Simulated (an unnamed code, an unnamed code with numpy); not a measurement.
# GaAs: strain of the first free axis against imposed strain, fitted and tested on a withheld row

System: GaAs, 1 Ga and 1 As in the cell. From the study “GaAs under biaxial strain, [111] free”.

Method: DFT r2SCAN, spin-orbit coupling, plane waves, PAW; PAW set soft_1 (unnamed code). Settings shared by all rows: cutoff 500 eV, 6×6×6 k-mesh. Under compression the gap changes by +66 meV for each per cent of compression (line through 5 points, worst residual 8 meV). Under tension the gap changes by -168 meV for each per cent of tension (line through 5 points, worst residual 1 meV). Semilocal functionals usually give gaps that are too small, and light masses that are too light along with them.

In-plane strain imposed, axis [111] free.

Computed values, one withheld:

```csv
imposed strain,strain of the first free axis
-0.02,0.00883
-0.015,0.00654
-0.01,0.00423
-0.005,0.00211
0,0.00000
0.005,-0.00211
0.01,-0.00423
0.015,-0.00623
0.02,?
```

Choose a law, fit it, and give the withheld strain of the first free axis (imposed strain = 0.02).

**Law.** Within linear elasticity a free axis answers in proportion to the imposed strain x; a constant takes up the residual stress of the start and a quadratic term the anharmonic part. In symbols, η = c0 + c1 x + c2 x².

**Fit.** Least squares on 8 rows gives c0 = -3.8452e-5, c1 = -0.425238 and c2 = 0.857143.

```csv
imposed strain,computed,fit,computed − fit
-0.02,0.00883,0.008809,0.000021
-0.015,0.00654,0.006533,0.000007
-0.01,0.00423,0.004300,-0.000070
-0.005,0.00211,0.002109,0.000001
0,0.00000,-0.000038,0.000038
0.005,-0.00211,-0.002143,0.000033
0.01,-0.00423,-0.004205,-0.000025
0.015,-0.00623,-0.006224,-0.000006
```

The ratio is c1 = -0.425.

**Prediction.** At imposed strain = 0.02 the law predicts -0.008200. The computed value is -0.00826, 0.000060 below the prediction (0.7 % of it). The row lies beyond the fitted rows, so this is an extrapolation. The miss is 1.8 times the rms residual of the fit, 0.000033.

Measured cost of this study's runs, whether or not they are used above (unnamed code, r2SCAN, spin-orbit, GaAs, 2 atoms, k-mesh 6×6×6, cutoff 500 eV), all on 4 threads of Intel Xeon at 2.50GHz (Skylake/Cascade Lake), shared host:

| run | dense mesh | runs | wall time |
| --- | --- | --- | --- |
| SCF | – | 2 | 15 to 23 s each |
| cell relaxation | – | 2 | 46 to 72 s each |
| SCF, dense-mesh levels and bands, from a saved state | 12×12×12 | 9 | 42 to 90 s each |
| SCF and states at listed k-points, from a saved state | – | 11 | 21 to 86 s each |
| relaxation of atoms | – | 13 | 60 s to 1.8 min each |

Each time is that of one step. Some steps read the files of earlier runs, which need not all be listed here.

[Launcher and loader lines and one remark on files are left out of these logs.]

[Logs are printed without paths, hosts, clocks, repeated set-up lines and the standing remarks that a program may print on its own settings, such as how far it seeks lower states.]

[Hosts, paths, dates, database ids (printed as entryN), source tags and the programs' standing remarks are cut or masked in the printed files.]
